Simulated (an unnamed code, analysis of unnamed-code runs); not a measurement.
## MgB2C2 (Pnnm): V_C-Ir_B, q = 0

Aim: the structure, spin and electronic states of V_C-Ir_B in MgB2C2 (Pnnm) with charge 0. The model is a cell of 60 host atoms with 1 site emptied and 1 Ir put on a site of the host.

Main program and level: unnamed code; plane-wave PAW DFT, PBEsol; relaxation and single points of a defect supercell.

### 1. Set-up

The cell holds 59 atoms: 12 Mg, 23 B, 23 C and 1 Ir. Cell: a = 8.528 Å, b = 8.528 Å, c = 8.298 Å, α = 90.0°, β = 90.0°, γ = 65.6°. It derives from MgB2C2 (space group Pnnm). Nearest the centre at fractional (0.598, 0.648, 0.500): Ir28 at 0.79 Å, B48 at 2.08 Å, B29 at 2.08 Å, C59 at 2.09 Å, C39 at 2.09 Å, Mg43 at 2.25 Å, Mg24 at 2.25 Å, Mg22 at 2.77 Å.

Structure file:

```xyz
59
Lattice="4.6171 7.1705 0.0000 -4.6171 7.1705 0.0000 0.0000 0.0000 8.2978" Properties=species:S:1:pos:R:3 pbc="T T T"
Mg   -2.3086    3.5853    1.3830
Mg    2.3086    3.5853    1.3830
Mg    0.0000    0.0000    0.0000
Mg    0.0000    7.1705    0.0000
B    -0.5350    5.2316    1.3830
B    -0.5350   12.4022    1.3830
B     0.5350    1.9389    1.3830
B     0.5350    9.1095    1.3830
B    -1.7736    8.8169    0.0000
B     2.8435    8.8169    0.0000
B    -2.8435    5.5242    0.0000
B     1.7736    5.5242    0.0000
C    -0.9958    1.5834    1.3830
C    -0.9958    8.7539    1.3830
C     0.9958    5.5872    1.3830
C     0.9958   12.7577    1.3830
C    -1.3127    5.1686    0.0000
C     3.3044    5.1686    0.0000
C    -3.3044    9.1724    0.0000
C     1.3127    9.1724    0.0000
Mg   -2.3086    3.5853    4.1489
Mg    2.3086    3.5853    4.1489
Mg    0.0000    0.0000    2.7659
Mg    0.0000    7.1705    2.7659
B    -0.5350    5.2316    4.1489
B    -0.5350   12.4022    4.1489
B     0.5350    1.9389    4.1489
Ir    0.5350    9.1095    4.1489
B    -1.7736    8.8169    2.7659
B     2.8435    8.8169    2.7659
B    -2.8435    5.5242    2.7659
B     1.7736    5.5242    2.7659
C    -0.9958    1.5834    4.1489
C     0.9958    5.5872    4.1489
C     0.9958   12.7577    4.1489
C    -1.3127    5.1686    2.7659
C     3.3044    5.1686    2.7659
C    -3.3044    9.1724    2.7659
C     1.3127    9.1724    2.7659
Mg   -2.3086    3.5853    6.9148
Mg    2.3086    3.5853    6.9148
Mg    0.0000    0.0000    5.5318
Mg    0.0000    7.1705    5.5318
B    -0.5350    5.2316    6.9148
B    -0.5350   12.4022    6.9148
B     0.5350    1.9389    6.9148
B     0.5350    9.1095    6.9148
B    -1.7736    8.8169    5.5318
B     2.8435    8.8169    5.5318
B    -2.8435    5.5242    5.5318
B     1.7736    5.5242    5.5318
C    -0.9958    1.5834    6.9148
C    -0.9958    8.7539    6.9148
C     0.9958    5.5872    6.9148
C     0.9958   12.7577    6.9148
C    -1.3127    5.1686    5.5318
C     3.3044    5.1686    5.5318
C    -3.3044    9.1724    5.5318
C     1.3127    9.1724    5.5318
```

Known beforehand: the electronic dielectric constant, (10.49, 6.47, 9.36), and the static one, (15.97, 10.30, 13.23), from a response run on this crystal (DFPT, PBEsol) at that run's own cell.

The cell's shortest repeat is 8.3 Å.

### 2. Geometry, PBEsol

Each atom starts 0.05 Å or so off its site in a random direction: a symmetric start keeps its symmetry, and would miss off-centre moves and Jahn–Teller distortions. Forces are taken at the zone centre alone.

q0.relax_smeared/input.yaml reads:

```yaml
crystal:
  lattice:
    - [4.61713647, 7.17054466, 0.0]
    - [-4.61713647, 7.17054466, 0.0]
    - [0.0, 0.0, 2.76592291]
  atoms:
    - { symbol: Mg, position: [0.0, 0.5, 0.5] }
    - { symbol: Mg, position: [0.5, 0.0, 0.5] }
    - { symbol: Mg, position: [0.0, 0.0, 0.0] }
    - { symbol: Mg, position: [0.5, 0.5, 0.0] }
    - { symbol: B, position: [0.30686821, 0.42273103, 0.5] }
    - { symbol: B, position: [0.80686821, 0.92273103, 0.5] }
    - { symbol: B, position: [0.19313179, 0.07726897, 0.5] }
    - { symbol: B, position: [0.69313179, 0.57726897, 0.5] }
    - { symbol: B, position: [0.42273103, 0.80686821, 0.0] }
    - { symbol: B, position: [0.92273103, 0.30686821, 0.0] }
    - { symbol: B, position: [0.07726897, 0.69313179, 0.0] }
    - { symbol: B, position: [0.57726897, 0.19313179, 0.0] }
    - { symbol: C, position: [0.002565, 0.21825059, 0.5] }
    - { symbol: C, position: [0.502565, 0.71825059, 0.5] }
    - { symbol: C, position: [0.497435, 0.28174941, 0.5] }
    - { symbol: C, position: [0.997435, 0.78174941, 0.5] }
    - { symbol: C, position: [0.21825059, 0.502565, 0.0] }
    - { symbol: C, position: [0.71825059, 0.002565, 0.0] }
    - { symbol: C, position: [0.28174941, 0.997435, 0.0] }
    - { symbol: C, position: [0.78174941, 0.497435, 0.0] }
  supercell: [1, 1, 3]
  defects: [{ vacancy: 33 }, { substitution: { at: 27, symbol: Ir } }]
basis:
  ecutwfc: 420
  xc_grid: 2
hamiltonian:
  xc: pbesol
  pseudopotentials: { kind: paw, paw: { folder: soft_1 }, xc_functional: pbe }
kpoints:
  mp_grid: { grid: [1, 1, 1] }
scf:
  occupations: { method: fermi_dirac, width: 0.01 }
  max_iter: 100
output:
  forces: true
  charged_corrections:
    epsilon: [10.49, 6.47, 9.36]
    static_epsilon: [15.97, 10.3, 13.23]
    defect_position: [0.597848, 0.64776, 0.5]
relax:
  f_tol: 0.01
  max_steps: 80
  random_displacement: { amplitude: 0.05, seed: 5012 }
checkpoint:
  write: "../q0.relax_smeared.run"
  compress: false
  write_wavefunctions: true
  write_every: 100000
```

On the command line:

```console
$ dft run input.yaml --threads 4 --pin off --max-ram 7536MiB --backend cpu --events-out ev --progress --plain --runs-dir out
```

Numbers of over 12 decimals in the logs are rounded to 6 here.

The log of the run:

```text
[... repeated set-up lines and file paths are left out, and long positions are rounded to six places ...]
Engine: dft, aarch64-unknown-linux-gnu
Pseudopotentials: kind: paw
Pseudopotential: Mg, paw, valence charge 10, recommended cutoff 420 eV (normal), soft_1/Mg.paw
Pseudopotential: B, paw, valence charge 3, recommended cutoff 420 eV (normal), soft_1/B.paw
Pseudopotential: C, paw, valence charge 4, recommended cutoff 420 eV (normal), soft_1/C.paw
Pseudopotential: Ir, paw, valence charge 17, recommended cutoff 420 eV (normal), soft_1/Ir.paw
Functional definition: PBEsol
  exchange = pbesol_x
  correlation = pbesol_c
Crystal: 59 atoms, lattice volume = 549.435 Å³
Basis set: ecut = 420 eV, 10723 PW (Γ), exchange–correlation on 120×120×120 points (8 copies of the dense FFT grid, shifted against one another)
Bands: 208, of which v1, the nominal top of the filled ones, is band 149 counted from 1 (148 counted from 0)
Symmetry: 1 space group operations
k-points: 1
Non-local potential: Mg, projectors of the file, l = 0: 3, l = 1: 2, l = 2: 1
Non-local potential: B, projectors of the file, l = 0: 2, l = 1: 2, l = 2: 1
Non-local potential: C, projectors of the file, l = 0: 2, l = 1: 2, l = 2: 1
Non-local potential: Ir, projectors of the file, l = 0: 3, l = 1: 2, l = 2: 2, l = 3: 1
PAW form: soft (Blöchl's): semilocal exchange-correlation on the pseudo side does not see the compensation charge
PAW frozen core: Mg, regenerated for the run's functional, and the local potential with it (the file was generated under x = pbe(κ = 0.804, μ = 0.219515), c = pbe(β = 0.066725))
PAW frozen core: B, regenerated for the run's functional, and the local potential with it (the file was generated under x = pbe(κ = 0.804, μ = 0.219515), c = pbe(β = 0.066725))
PAW frozen core: C, regenerated for the run's functional, and the local potential with it (the file was generated under x = pbe(κ = 0.804, μ = 0.219515), c = pbe(β = 0.066725))
PAW frozen core: Ir, regenerated for the run's functional, and the local potential with it (the file was generated under x = pbe(κ = 0.804, μ = 0.219515), c = pbe(β = 0.066725))
PAW one-centre angular grid: Mg, 110 points (default); XC on 64 Gauss nodes
PAW one-centre angular grid: B, 110 points (default); XC on 64 Gauss nodes
PAW one-centre angular grid: C, 110 points (default); XC on 64 Gauss nodes
PAW one-centre angular grid: Ir, 590 points (default); XC on 64 Gauss nodes
Initial density: superposition of atomic densities (chi_scale 0.1, normalization cell, long waves kept (reshape's long-wave potential 0.04 eV rms))
Initial wavefunctions: pseudopotential atomic-orbital guess
Functional: x = pbesol(κ = 0.804, μ = 0.123457), c = pbesol(β = 0.046)
SCF iter   1: F=—  HF=-43954.179530 eV  |F-HF|=—  |Δ(HF+E_count)|=         —  Δρ=1.08e-1  dr2=8.03e1  ethr=3.10e-3  ⟨swp⟩=7.0  Hψ=945  notcnv=0  defer=10
preconditioner: auto → Resta (q_TF=auto, 2.464 Å⁻¹)  ε∞=4.0  [insulator: Δε(μ)=0.433 eV  Ē_g=12.707 eV  σ=0.010 eV  W_gap=1.00  n_scr=148 (ndim 8)  ℏωp=22.1 eV  f_vac=0.000  D(μ)=0.00/eV (n_scr^D=0)  ε∞_Penn≈4.0]
SCF iter   2: F=—  HF=-43934.915990 eV  |F-HF|=—  |Δ(HF+E_count)|=    1.93e1  Δρ=5.36e-2  dr2=2.12e1  ethr=3.10e-3  ⟨swp⟩=2.0  Hψ=341  notcnv=0  defer=54
SCF iter   3: F=—  HF=-43927.814397 eV  |F-HF|=—  |Δ(HF+E_count)|=    7.10e0  Δρ=6.67e-3  dr2=3.64e-1  ethr=3.10e-3  ⟨swp⟩=2.0  Hψ=341  notcnv=0  defer=54
SCF iter   4: F=—  HF=-43927.752598 eV  |F-HF|=—  |Δ(HF+E_count)|=   6.18e-2  Δρ=1.63e-3  dr2=2.11e-2  ethr=1.22e-4  ⟨swp⟩=2.0  Hψ=256  notcnv=0  defer=54
SCF iter   5: F=—  HF=-43927.756096 eV  |F-HF|=—  |Δ(HF+E_count)|=   3.50e-3  Δρ=5.15e-4  dr2=1.84e-3  ethr=7.08e-6  ⟨swp⟩=2.0  Hψ=282  notcnv=0  defer=54
SCF iter   6: F=—  HF=-43927.756472 eV  |F-HF|=—  |Δ(HF+E_count)|=   3.76e-4  Δρ=1.42e-4  dr2=1.49e-4  ethr=6.19e-7  ⟨swp⟩=2.0  Hψ=350  notcnv=0  defer=54
SCF iter   7: F=—  HF=-43927.756528 eV  |F-HF|=—  |Δ(HF+E_count)|=   5.57e-5  Δρ=3.64e-5  dr2=7.41e-6  ethr=4.99e-8  ⟨swp⟩=2.0  Hψ=221  notcnv=0  defer=54
SCF iter   8: F=-43927.756529 eV  HF=-43927.756530 eV  |F-HF|=3.22e-7  |Δ(HF+E_count)|=   1.85e-6  Δρ=9.27e-6  dr2=6.15e-7  ethr=8.39e-10  ⟨swp⟩=4.0  Hψ=605  notcnv=0
SCF 1 converged in 8 iterations: F = -43927.756529 eV  dr2 = 6.15e-7
  greatest PAW one-centre occupation: 1.003 electrons in one spin orbital (limit 2), on the Ir atom at site 27 (counted from 0), in its partial waves of l = 1
relax step   1: F+E_penalty+E_count = -43927.75652940 eV  Δ(F+E_penalty+E_count) = +0.000e0 eV  max|allowed force component| = 1.749e1 eV/Å  Δτ_max = 0.0000 Å  (8 SCF iters, dr2 threshold 2.50e-6 eV, accepted)
[... the SCF cycles and remarks between the steps are left out from here to the last step ...]
relax step   2: F+E_penalty+E_count = -43932.70741877 eV  Δ(F+E_penalty+E_count) = -4.951e0 eV  max|allowed force component| = 8.331e0 eV/Å  Δτ_max = 0.1947 Å  (6 SCF iters, dr2 threshold 1.00e-4 eV, accepted)
relax step   3: F+E_penalty+E_count = -43934.61263782 eV  Δ(F+E_penalty+E_count) = -1.905e0 eV  max|allowed force component| = 5.234e0 eV/Å  Δτ_max = 0.2000 Å  (6 SCF iters, dr2 threshold 1.00e-4 eV, accepted)
relax step   4: F+E_penalty+E_count = -43935.43043945 eV  Δ(F+E_penalty+E_count) = -8.178e-1 eV  max|allowed force component| = 1.480e0 eV/Å  Δτ_max = 0.1948 Å  (6 SCF iters, dr2 threshold 1.00e-4 eV, accepted)
relax step   5: F+E_penalty+E_count = -43935.50405484 eV  Δ(F+E_penalty+E_count) = -7.362e-2 eV  max|allowed force component| = 1.134e0 eV/Å  Δτ_max = 0.1819 Å  (6 SCF iters, dr2 threshold 1.00e-4 eV, accepted)
relax step   6: F+E_penalty+E_count = -43935.78409243 eV  Δ(F+E_penalty+E_count) = -2.800e-1 eV  max|allowed force component| = 9.054e-1 eV/Å  Δτ_max = 0.1173 Å  (6 SCF iters, dr2 threshold 1.00e-4 eV, accepted)
relax step   7: F+E_penalty+E_count = -43935.88325711 eV  Δ(F+E_penalty+E_count) = -9.916e-2 eV  max|allowed force component| = 4.826e-1 eV/Å  Δτ_max = 0.0490 Å  (6 SCF iters, dr2 threshold 1.00e-4 eV, accepted)
relax step   8: F+E_penalty+E_count = -43935.91055057 eV  Δ(F+E_penalty+E_count) = -2.729e-2 eV  max|allowed force component| = 4.272e-1 eV/Å  Δτ_max = 0.0862 Å  (6 SCF iters, dr2 threshold 6.62e-5 eV, accepted)
relax step   9: F+E_penalty+E_count = -43935.92458471 eV  Δ(F+E_penalty+E_count) = -1.403e-2 eV  max|allowed force component| = 1.115e-1 eV/Å  Δτ_max = 0.0259 Å  (6 SCF iters, dr2 threshold 5.18e-5 eV, accepted)
relax step  10: F+E_penalty+E_count = -43935.92721630 eV  Δ(F+E_penalty+E_count) = -2.632e-3 eV  max|allowed force component| = 7.854e-2 eV/Å  Δτ_max = 0.0119 Å  (6 SCF iters, dr2 threshold 8.47e-7 eV, accepted)
relax step  11: F+E_penalty+E_count = -43935.92826038 eV  Δ(F+E_penalty+E_count) = -1.044e-3 eV  max|allowed force component| = 3.075e-2 eV/Å  Δτ_max = 0.0126 Å  (6 SCF iters, dr2 threshold 4.20e-7 eV, accepted)
relax step  12: F+E_penalty+E_count = -43935.92728735 eV  Δ(F+E_penalty+E_count) = +9.730e-4 eV  max|allowed force component| = 6.845e-2 eV/Å  Δτ_max = 0.0124 Å  (6 SCF iters, dr2 threshold 1.45e-7 eV, rejected (line search))
relax step  13: F+E_penalty+E_count = -43935.92851502 eV  Δ(F+E_penalty+E_count) = -2.546e-4 eV  max|allowed force component| = 1.386e-2 eV/Å  Δτ_max = 0.0061 Å  (6 SCF iters, accepted)
SCF iter   1: F=—  HF=-43935.928665 eV  |F-HF|=—  |Δ(HF+E_count)|=         —  Δρ=3.10e-4  dr2=3.77e-4  ethr=1.53e-6  ⟨swp⟩=5.0  Hψ=444  notcnv=0  defer=54
SCF iter   2: F=—  HF=-43935.928577 eV  |F-HF|=—  |Δ(HF+E_count)|=   8.82e-5  Δρ=1.61e-4  dr2=9.37e-5  ethr=1.27e-7  ⟨swp⟩=2.0  Hψ=339  notcnv=0  defer=54
SCF iter   3: F=—  HF=-43935.928623 eV  |F-HF|=—  |Δ(HF+E_count)|=   4.58e-5  Δρ=1.43e-5  dr2=8.29e-7  ethr=3.15e-8  ⟨swp⟩=2.0  Hψ=260  notcnv=0  defer=54
iter 4 did not close the SCF: its close was put off for the readings that it lacked (scf_convergence_deferred on its scf_iter line)
SCF iter   4: F=-43935.928623 eV  HF=-43935.928623 eV  |F-HF|=7.17e-9  |Δ(HF+E_count)|=   9.01e-8  Δρ=2.78e-6  dr2=5.19e-8  ethr=2.78e-10  ⟨swp⟩=2.0  Hψ=288  notcnv=0  defer=54
iter 5 did not close the SCF: its close was put off for the readings that it lacked (scf_convergence_deferred on its scf_iter line)
SCF iter   5: F=-43935.928623 eV  HF=-43935.928623 eV  |F-HF|=4.37e-10  |Δ(HF+E_count)|=   7.31e-9  Δρ=6.98e-7  dr2=3.54e-9  ethr=1.74e-11  ⟨swp⟩=2.0  Hψ=288  notcnv=0  defer=54
SCF iter   6: F=-43935.928623 eV  HF=-43935.928623 eV  |F-HF|=7.28e-11  |Δ(HF+E_count)|=   1.23e-9  Δρ=1.58e-7  dr2=1.86e-10  ethr=1.19e-12  ⟨swp⟩=1.0  Hψ=505  notcnv=0
SCF 14 converged in 6 iterations: F = -43935.928623 eV  dr2 = 1.86e-10
relax step  14: F+E_penalty+E_count = -43935.92862303 eV  Δ(F+E_penalty+E_count) = -1.080e-4 eV  max|allowed force component| = 6.000e-3 eV/Å  Δτ_max = 0.0084 Å  (6 SCF iters, accepted)
NSCF: frozen V_eff on 1 k-points
the band table was solved once a step of the walk had ended and its energy, with any forces and stress, was formed, with the checks that follow a solve (911 applications of the Hamiltonian). They found nothing against the state; [...]
SCF converged after 6 iterations
Free energy (F): -43935.928623 eV
Harris-Foulkes:  -43935.928623 eV  (|F-HF|=7.28e-11)
Internal energy: -43935.928623 eV  (E = F + TS)
E sigma→0 (E₀):  -43935.928623 eV
Fermi energy:    8.971354 eV
--- Per-component energies (eV) ---
  E_band       = -3909.283989
  E_kinetic    = 4566.704520
  E_local      = -25698.280251  (includes V_loc(G=0)·N_el)
  E_nonlocal   = 3261.557388
  E_hartree    = 8939.042610
  E_xc         = -2388.787216
  E_vxc        = -2906.517382  (∫ρ·V_xc dr)
  E_paw        = -16534.370654  (= ΣΔE_a)
  E_vpaw       = -1010.832799  (= ΣTr[D̂ρ^β])
  E_aug_tail   = -0.000650  (compensation charges beyond the density's cutoff)
  E_ewald      = -16083.589728
  E_core_change = 1.795358  (= ΣΔE_core)
  E_smearing   = -0.000000  (= −TS)
  E_closure    = -0.000000  (closes the sum)
  Σ components = -43935.928623   (vs F -43935.928623, Δ=0.00e0)
--- Forces (eV/Å), atoms counted from 1 ---
  atom   1  Mg    -0.00133315    -0.00134139    -0.00036064
  atom   2  Mg     0.00068697    -0.00108129    -0.00048520
  [... 11 atoms left out ...]
  atom  14  C     -0.00172835    -0.00045703    -0.00084080
  [... 7 atoms left out ...]
  atom  22  Mg     0.00053709    -0.00123409     0.00074025
  [... 1 atom left out ...]
  atom  24  Mg    -0.00111018     0.00140401     0.00006815
  [... 3 atoms left out ...]
  atom  28  Ir    -0.00269884     0.00379491     0.00106389
  atom  29  B      0.00435838    -0.00134221    -0.00026732
  [... 9 atoms left out ...]
  atom  39  C      0.00185892    -0.00088369    -0.00296062
  [... 3 atoms left out ...]
  atom  43  Mg    -0.00140670     0.00054024     0.00062468
  [... 4 atoms left out ...]
  atom  48  B      0.00599965     0.00062246     0.00047790
  [... 4 atoms left out ...]
  atom  53  C     -0.00392741    -0.00092958     0.00324080
  [... 5 atoms left out ...]
  atom  59  C      0.00381739    -0.00125168    -0.00062060
  max |Σ_I F_I| component: 6.55e-7 eV/Å
--- Band table (eV) ---
  k-point 0: bands = ["-82.8621", "-66.4568", "-66.4051", "-66.4040", [... 200 left out ...] "17.2425", "17.3039", "17.3757", "17.3935"]
--- Relaxed structure (14 steps of the walk, 13 accepted, 0 SCFs on fresh bases) ---
  F+E_penalty+E_count = -43935.92862303 eV   max|allowed force component| = 6.000e-3 eV/Å
  atoms:
    - { symbol: Mg, position: [-0.001166, 0.500319, 0.166103] }
    - { symbol: Mg, position: [0.507268, -0.003859, 0.164763] }
    [... 11 atoms left out ...]
    - { symbol: C, position: [0.506399, 0.713392, 0.158010] }
    [... 7 atoms left out ...]
    - { symbol: Mg, position: [0.503826, 0.000821, 0.497631] }
    [... 1 atom left out ...]
    - { symbol: Mg, position: [0.504042, 0.494960, 0.334344] }
    [... 3 atoms left out ...]
    - { symbol: Ir, position: [0.624959, 0.654075, 0.526248] }
    - { symbol: B, position: [0.441715, 0.801335, 0.324891] }
    [... 9 atoms left out ...]
    - { symbol: C, position: [0.775254, 0.499331, 0.325733] }
    [... 3 atoms left out ...]
    - { symbol: Mg, position: [0.485007, 0.493116, 0.669584] }
    [... 4 atoms left out ...]
    - { symbol: B, position: [0.423409, 0.814381, 0.666832] }
    [... 4 atoms left out ...]
    - { symbol: C, position: [0.507796, 0.713282, 0.829318] }
    [... 5 atoms left out ...]
    - { symbol: C, position: [0.792084, 0.481016, 0.673786] }
```

Wall time 37 s (4 threads of Arm Neoverse V1, shared host); peak memory 0.73 GiB.

Relaxation path:

| step | energy less that of the first step (eV) | largest force component (eV/Å) |
| --- | --- | --- |
| 1 | 0.0000 | 17.4936 |
| 2 | -4.9509 | 8.3305 |
| 3 | -6.8561 | 5.2339 |
| 4 | -7.6739 | 1.4803 |
| 5 | -7.7475 | 1.1338 |
| 6 | -8.0276 | 0.9054 |
| 7 | -8.1267 | 0.4826 |
| 8 | -8.1540 | 0.4272 |
| 9 | -8.1681 | 0.1115 |
| 10 | -8.1707 | 0.0785 |
| 11 | -8.1717 | 0.0307 |
| 12 | -8.1708 | 0.0685 |
| 13 | -8.1720 | 0.0139 |
| 14 | -8.1721 | 0.0060 |

Relaxation step 12 was tried and not accepted.

The atoms that moved most (Å, from the sites as typed, ahead of the random displacement, the mean shift of all atoms taken out):

| atom | dx | dy | dz | length |
| --- | --- | --- | --- | --- |
| Ir28 | -0.673 | 0.060 | 0.222 | 0.711 |
| Mg43 | -0.041 | -0.158 | 0.028 | 0.166 |
| B29 | 0.109 | 0.095 | -0.066 | 0.159 |
| C59 | 0.120 | -0.045 | 0.063 | 0.143 |
| Mg21 | -0.114 | -0.032 | -0.007 | 0.119 |
| B25 | -0.019 | -0.084 | -0.004 | 0.086 |
| C39 | -0.043 | -0.035 | -0.059 | 0.081 |
| B47 | 0.068 | -0.043 | 0.001 | 0.081 |

The largest force component ends at 0.0060 eV/Å, within the tolerance of 0.01 eV/Å. The energy fell by 8.17 eV, counted from the randomly displaced start.

Neighbours of the ideal centre at the end:

| atom | distance (Å) |
| --- | --- |
| Ir28 | 0.338 |
| B29 | 2.039 |
| C39 | 2.097 |
| B48 | 2.097 |
| C59 | 2.213 |
| Mg24 | 2.256 |
| Mg43 | 2.387 |
| Mg22 | 2.777 |
| C53 | 2.831 |

(Part 1 of 2 ends here.)

[Logs are printed without paths, hosts, clocks, repeated set-up lines and the standing remarks that a program may print on its own settings, such as how far it seeks lower states.]

[Hosts, paths, dates, database ids (printed as entryN), source tags and the programs' standing remarks are cut or masked in the printed files.]

[A defect's name tells the site on which it was built; relaxed atoms can leave that site.]

[For some hosts the program warned that the k-mesh of the response run may be too coarse for force constants and the static dielectric constant; such warnings are not shown here.]
